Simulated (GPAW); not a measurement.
Two runs on AgCl (Chlorargyrite).

The database entry behind the starting cell differs from later determinations by our own check (an axis about 1.4 % short against later determinations), so it need not match the best structure at ambient conditions.

```
Ag Cl
1.0
     0.00000    2.73500    2.73500
     2.73500    0.00000    2.73500
     2.73500    2.73500    0.00000
Ag Cl
1 1
Direct
  0.00000 0.00000 0.00000
  0.50000 0.50000 0.50000
```

The cell and positions come from the Crystallography Open Database and are kept as given unless a step says otherwise.

The first (GPAW, G0W0 on LDA, PAW, 4×4×4 mesh, 170 bands, screening to 150 eV, Godby-Needs plasmon pole) moved the gap on the mesh from 0.60 eV to 1.83 eV.

Q: What gap does the second give (GPAW, one-shot PBE0 on LDA, PAW, 4×4×4 mesh, static)?

3.21 eV, that is +1.38 eV from the first. A hybrid holds a fixed share of exchange, and no screening is computed.

The 4×4×4 mesh is coarse for this cell, which bears on the long-range parts of exchange and screening.

Wall times in the study that this comes from, which may hold more runs than are used here (GPAW, AgCl, 2 atoms, cutoff 450 eV), all on 4 MPI ranks of Arm Neoverse V1, shared host:

| run | level | k-mesh | bands | screening cutoff | frequencies | wall time |
| --- | --- | --- | --- | --- | --- | --- |
| SCF | LDA | 8×8×8 | – | – | – | 5 s |
| states at fixed density | LDA | 4×4×4 | 377 | – | – | 5.7 s |
| G0W0 | LDA | 4×4×4 | 170 | 150 eV | plasmon pole | 33 s |
| hybrid levels | PBE0 on LDA | 4×4×4 | – | – | – | 3.5 s |

Each time is that of one step. Some steps read the files of earlier runs, which need not all be listed here.

[Paths, hosts, dates, memory and timing lines, banners, echoed tables and standing remarks are left out of the program output.]

[Logs are printed without paths, hosts, clocks, repeated set-up lines and the standing remarks that a program may print on its own settings, such as how far it seeks lower states.]

[Runs of the session that timed out or met a known fault of the program may be left out.]

[Hosts, paths, dates, database ids (printed as entryN), source tags and the programs' standing remarks are cut or masked in the printed files.]
